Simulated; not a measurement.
# ZnH2O2 (model structure) sheet: optical absorption, part 2 of 3

Wanted: the polarisability per area and the absorbance of a ZnH2O2 (model structure) sheet. The structure is a model built here, which may or may not match a known phase.

DFT, PBE, plane-wave PAW, default files, scalar-relativistic, independent-particle optical response without local fields.

So far: The starting structure; Relaxation.

### Step 3. Ground state and bands

First the ground state: is it a metal or has it a gap?

This step: DFT, PBE, plane-wave PAW, default files, scalar-relativistic, ground state.

The cell differs from the one that the last finished run ended in (c 31.558 → 18.990 Å).

input.yaml

```yaml
crystal:
  lattice:
    - [3.2377604802, -0.0248922568, 0.0]
    - [1.6399375588, 2.7918304666, 0.0]
    - [0.0, 0.0, 18.99]
  atoms:
    - { symbol: Zn, position: [0.3577933323, 0.2878436197, 0.5] }
    - { symbol: O, position: [0.0244717126, -0.0454879053, 0.5541185915] }
    - { symbol: O, position: [0.6911248573, 0.6211652394, 0.4458814085] }
    - { symbol: H, position: [0.0245269761, 0.9545639503, 0.6050471794] }
    - { symbol: H, position: [0.6910730017, 0.6211099759, 0.3949528206] }
kpoints:
  mp_grid: { grid: [9, 9, 1] }
  band_path:
    path:
      - [0.0, 0.0, 0.0]
      - [0.33336781, -0.33336781, 0.0]
      - [0.66663219, 0.33336781, 0.0]
      - [0.5, 0.5, 0.0]
      - [0.0, 0.0, 0.0]
    npoints: 15
scf:
  occupations: { method: fermi_dirac, width: 0.05 }
  n_extra_bands: 9
hamiltonian:
  xc: pbe
  pseudopotentials: { kind: paw }
output:
  forces: true
  stress: true
  populations: true
  write_bands: true
```

Launch:

```console
dft run input.yaml --threads 4 --pin off --max-ram 8192MiB --backend cpu --events-out ev --progress --plain --runs-dir out
```

Numbers of over 12 decimals in the logs are rounded to 6 here.

Output:

```text
Warning: the atoms were moved onto the symmetric positions of the space group found under crystal.symmetry.tolerance 1.0e-5 (fractional; no operation is sought that the atoms, as they stand in a round, miss by more than twice it, and no atom is moved by as much as it), and the run uses the moved positions. Before a round's move an operation carried an atom to 3.01e-5 Å from where it should land, the largest such dist [...]
[...]
Crystal: 5 atoms, lattice volume = 172.431 Å³
Basis set: ecut = 420 eV, 3447 PW (Γ), exchange–correlation on 48×48×256 points (8 copies of the dense FFT grid, shifted against one another)
Bands: 22, of which v1, the nominal top of the filled ones, is band 13 counted from 1 (12 counted from 0)
Symmetry: 4 space group operations
[...]
k-points: 25 of 81
[...]
SCF iter   1: F=—  HF=-4486.220078 eV  |F-HF|=—  |Δ(HF+E_count)|=         —  Δρ=1.62e-3  dr2=5.94e-3  ethr=1.77e-3  ⟨swp⟩=6.4  Hψ=2945  notcnv=0  defer=6
[...]
SCF iter   7: F=-4486.219453 eV  HF=-4486.219453 eV  |F-HF|=2.75e-9  |Δ(HF+E_count)|=   1.47e-7  Δρ=4.10e-6  dr2=1.57e-8  ethr=3.85e-10  ⟨swp⟩=10.4  Hψ=2972  notcnv=0
SCF 1 converged in 7 iterations: F = -4486.219453 eV  dr2 = 1.57e-8
[...]
NSCF: frozen V_eff on 61 k-points
SCF converged after 7 iterations
Free energy (F): -4486.219453 eV
[...]
Internal energy: -4486.219453 eV  (E = F + TS)
E sigma→0 (E₀):  -4486.219453 eV
Fermi energy:    -0.779822 eV
[...]
--- Forces (eV/Å), atoms counted from 1 ---
  atom   1  Zn     0.00000000     0.00000000     0.00000000
  atom   2  O     -0.00002077    -0.00001178     0.00007712
  atom   3  O      0.00002077     0.00001178    -0.00007712
  atom   4  H     -0.00005814    -0.00003298     0.00019840
  atom   5  H      0.00005814     0.00003298    -0.00019840
  max |Σ_I F_I| component: 0.00e0 eV/Å
--- Stress (GPa, compression-positive) ---
       -0.012384       0.001392      -0.000245
        0.001392      -0.014048      -0.000139
       -0.000245      -0.000139       0.001893
  P = ⅓ Tr σ = -0.0082 GPa (-0.082 kbar)
--- Band table (eV; the first three rows and the last of 25) ---
  k-point 0: bands = [... 9 lower, -3.0018, -3.0016, -2.0364, -2.0358, 0.3300, 1.0932, 2.0323, 2.9730, ... 5 higher]
  k-point 1: bands = [... 9 lower, -3.4247, -3.0932, -2.3339, -2.0534, 0.7330, 1.3291, 2.2951, 3.2212, ... 5 higher]
  k-point 2: bands = [... 9 lower, -4.1681, -3.3681, -3.0081, -2.0687, 1.6280, 1.9773, 3.0475, 3.9161, ... 5 higher]
  k-point 24: bands = [... 9 lower, -4.6777, -4.6314, -3.6619, -2.2708, 4.6840, 4.8370, 5.7824, 5.9036, ... 5 higher]
--- Löwdin populations: 5 sites ---
  site symbol       q [e]
     0     Zn     10.5435
     1      O      6.9830
     2      O      6.9830
     3      H      0.6193
     4      H      0.6193
  spilling = 0.009690 (of n_electrons = 26.000000)
```

Run time: 1.5 s. Hardware: 4 threads of Intel Xeon 6975P-C (Granite Rapids), shared host; peak memory 0.55 GiB.

In the SCF lines HF is the Harris–Foulkes energy and dr2 the Hartree energy of the density residual, in eV; the loop may stop once dr2 is under the threshold and the program's other checks hold. Hψ counts applications of the Hamiltonian.

Read-outs, printed or worked out from the files:

| Item | Value |
| --- | --- |
| free energy | -4486.2195 eV |
| Fermi energy | -0.7798 eV |
| gap by band count | 2.366 eV |
| electrons | 26 |
| symmetry operations | 4 |
| gap on the k-mesh | 2.366 eV |
| gap on the path | 2.366 eV |
| least direct gap on the path | 2.366 eV |

There is a gap, 2.37 eV on the path, so no carriers' term is needed.

The electronic bands at the labelled points (eV, zero at the Fermi level; v1 is the highest filled band, c1 the lowest empty one):

```
          point     v4     v3     v2     v1    c1    c2    c3    c4
              Γ  -2.22  -2.22  -1.26  -1.26  1.11  1.87  2.81  3.75
0.53 of the way  -3.91  -3.28  -1.99  -1.77  3.32  3.51  4.71  5.53
              X  -4.53  -3.39  -2.40  -2.40  6.55  6.55  6.92  7.78
0.47 of the way  -3.97  -3.44  -3.23  -1.27  5.25  5.43  6.41  6.53
             A1  -4.53  -3.39  -2.40  -2.40  6.55  6.55  6.92  7.78
0.47 of the way  -4.18  -3.69  -2.69  -1.79  5.77  5.89  6.78  6.92
              Y  -3.98  -3.33  -3.33  -1.26  5.24  5.42  6.41  6.53
0.47 of the way  -3.64  -2.74  -2.51  -1.29  2.84  3.12  4.25  5.09
              Γ  -2.22  -2.22  -1.26  -1.26  1.11  1.87  2.81  3.75
```

### Step 4. Spectrum

With the density converged, the vertical transitions are summed over the zone.

This step: DFT, PBE, plane-wave PAW, default files, scalar-relativistic, independent-particle optical response without local fields.

input.yaml, the sections that differ from step 3:

```yaml
kpoints:
  mp_grid: { grid: [9, 9, 1] }
scf:
  occupations: { method: fixed }
output:
  optics:
    e_range: [0, 15]
    de: 0.05
    sigma: 0.1
    nscf_kmesh: { grid: [15, 15, 1] }
    bands: { spectra_wanted_up_to: 15 }
# crystal, hamiltonian: as in step 3
```

Output:

```text
[...]
Crystal: 5 atoms, lattice volume = 172.431 Å³
Basis set: ecut = 420 eV, 3447 PW (Γ)
Bands: 18, of which v1, the nominal top of the filled ones, is band 13 counted from 1 (12 counted from 0)
Symmetry: 4 space group operations
[...]
k-points: 25 of 81
[...]
SCF iter   1: F=—  HF=-4486.220167 eV  |F-HF|=—  |Δ(HF+E_count)|=         —  Δρ=1.63e-3  dr2=5.92e-3  ethr=1.77e-3  ⟨swp⟩=4.6  Hψ=1968  notcnv=0  defer=74
[...]
SCF iter   9: F=-4486.219474 eV  HF=-4486.219474 eV  |F-HF|=0.00e0  |Δ(HF+E_count)|=  2.01e-10  Δρ=9.45e-8  dr2=6.29e-12  ethr=1.00e-12  ⟨swp⟩=9.6  Hψ=2624  notcnv=0
SCF 1 converged in 9 iterations: F = -4486.219474 eV  dr2 = 6.29e-12
[...]
output.optics: what the bands over the 49 summed would add to eps1, eps2 and the energy-loss function is held between a lower and an upper bound (9 Lanczos steps). eps1, eps2 and their loss function (loss_summed_bands) are given on every row as the summed bands alone make them. Along an axis, on a row where the two bounds hold the loss function to about 1 % of the greater of itself and 0.5 % of |1/eps|, its cell (loss_completed) is given, with the completed eps1 and eps2 that it is formed of (a cell that is left empty reads nan in the table and null in the record). The two bounds hold it so along every axis on all 301 rows up to 15.000 eV. [rest of the remark cut]
SCF converged after 9 iterations
Free energy (F): -4486.219474 eV
[...]
Internal energy: -4486.219474 eV  (E = F + TS)
E sigma→0 (E₀):  -4486.219474 eV
Fermi energy:    -2.035763 eV
[...]
--- Band table (eV; the first three rows and the last of 25) ---
  k-point 0: bands = [... 9 lower, -3.0017, -3.0015, -2.0364, -2.0358, 0.3304, 1.0949, 2.0316, 2.9787, ... 1 higher]
  k-point 1: bands = [... 9 lower, -3.4246, -3.0931, -2.3339, -2.0534, 0.7336, 1.3308, 2.2939, 3.2269, ... 1 higher]
  k-point 2: bands = [... 9 lower, -4.1681, -3.3681, -3.0081, -2.0687, 1.6289, 1.9789, 3.0456, 3.9219, ... 1 higher]
  k-point 24: bands = [... 9 lower, -4.6777, -4.6313, -3.6619, -2.2708, 4.6851, 4.8379, 5.7830, 5.9034, ... 1 higher]
```

It took 11 s on 4 threads; peak memory 1.2 GiB.

This step gave:

```
static polarisability along x                         : 0.9402 Å
onset (0.5 % absorbance, or the direct gap if higher) : 3.105 eV
strongest absorbance peak                             : 14.24 eV
peak absorbance                                       : 11.39 %
least direct gap on the mesh                          : 2.366 eV
bands summed                                          : 49
spectra valid up to                                   : 20.83 eV
program's estimate of the k-sum error in Im epsilon   : 0.13 %
electrons in the f-sum                                : 8.599
```

The absorbance of the free sheet, E ∥ x or y has structure finer than the step of the table below, so its rows give means over 0.5 eV, whole bins alone (the curve runs from 0 to 15 eV). Peaks (eV: height): 9.35: 6.49, 10.90: 6.25, 14.25: 11.4, 14.90: 10.1.

Absorbance of the free sheet, E ∥ x or y against photon energy; means over each step:

```
photon energy (eV)  absorbance of the free sheet, E ∥ x or y (%)
               2.0                                        6.6e-5
               2.5                                        0.0822
               3.0                                         0.410
               3.5                                          1.89
               4.0                                          1.57
               4.5                                          1.19
               5.0                                          1.31
               5.5                                          1.49
               6.0                                          1.71
               6.5                                          2.49
               7.0                                          2.97
               7.5                                          3.10
               8.0                                          3.54
               8.5                                          5.03
               9.0                                          5.92
               9.5                                          5.96
              10.0                                          5.61
              10.5                                          5.20
              11.0                                          5.84
              11.5                                          5.32
              12.0                                          4.89
              12.5                                          6.10
              13.0                                          6.25
              13.5                                          7.26
              14.0                                          8.66
              14.5                                          8.95
```

The Im polarisability per area, E ∥ x or y has structure finer than the step of the table below, so its rows give means over 0.25 eV, whole bins alone (the curve runs from 0 to 15 eV). Peaks (eV: height): 3.450: 1.01, 9.250: 1.18, 10.850: 0.963, 14.250: 1.42, 14.900: 1.19.

The Im polarisability per area, E ∥ x or y by photon energy; means over each step:

photon energy (eV), Im polarisability per area, E ∥ x or y (Å) and a bar:
```
     2.00       0.00 
     2.25       0.00 
     2.50       0.05 #
     2.75       0.10 ##
     3.00       0.17 ####
     3.25       0.54 ############
     3.50       0.96 ######################
     3.75       0.79 ##################
     4.00       0.62 ##############
     4.25       0.51 ###########
     4.50       0.42 ##########
     4.75       0.36 ########
     5.00       0.41 #########
     5.25       0.49 ###########
     5.50       0.43 ##########
     5.75       0.39 #########
     6.00       0.42 ##########
     6.25       0.61 ##############
     6.50       0.64 ###############
     6.75       0.57 #############
     7.00       0.72 ################
     7.25       0.70 ################
     7.50       0.67 ###############
     7.75       0.65 ###############
     8.00       0.72 ################
     8.25       0.83 ###################
     8.50       1.02 #######################
     8.75       1.03 #######################
     9.00       1.10 #########################
     9.25       1.17 ##########################
     9.50       1.05 ########################
     9.75       0.93 #####################
    10.00       0.93 #####################
    10.25       0.91 #####################
    10.50       0.79 ##################
    10.75       0.87 ####################
    11.00       0.91 #####################
    11.25       0.79 ##################
    11.50       0.79 ##################
    11.75       0.68 ###############
    12.00       0.68 ###############
    12.25       0.70 ################
    12.50       0.86 ####################
    12.75       0.83 ###################
    13.00       0.79 ##################
    13.25       0.84 ###################
    13.50       0.92 #####################
    13.75       0.94 #####################
    14.00       1.00 #######################
    14.25       1.33 ##############################
    14.50       1.03 #######################
    14.75       0.99 ######################
```

The Re polarisability per area, E ∥ x or y by photon energy:

```
photon energy (eV)  Re polarisability per area, E ∥ x or y (Å)
               0.0                                       0.940
               0.5                                       0.946
               1.0                                       0.964
               1.5                                       1.000
               2.0                                        1.07
               2.5                                        1.22
               3.0                                        1.42
               3.5                                        1.13
               4.0                                       0.731
               4.5                                       0.738
               5.0                                       0.952
               5.5                                       0.818
               6.0                                        1.01
               6.5                                       0.864
               7.0                                       0.890
               7.5                                       0.803
               8.0                                       0.933
               8.5                                       0.850
               9.0                                       0.667
               9.5                                       0.269
              10.0                                       0.332
              10.5                                       0.243
              11.0                                       0.186
              11.5                                       0.191
              12.0                                       0.295
              12.5                                       0.356
              13.0                                       0.243
              13.5                                       0.279
              14.0                                       0.274
              14.5                                      -0.275
              15.0                                      -0.572
```

(Part 2 of 3 ends here.)

[Logs are printed without paths, hosts, clocks, repeated set-up lines and the standing remarks that a program may print on its own settings, such as how far it seeks lower states.]

[Hosts, paths, dates, database ids (printed as entryN), source tags and the programs' standing remarks are cut or masked in the printed files.]
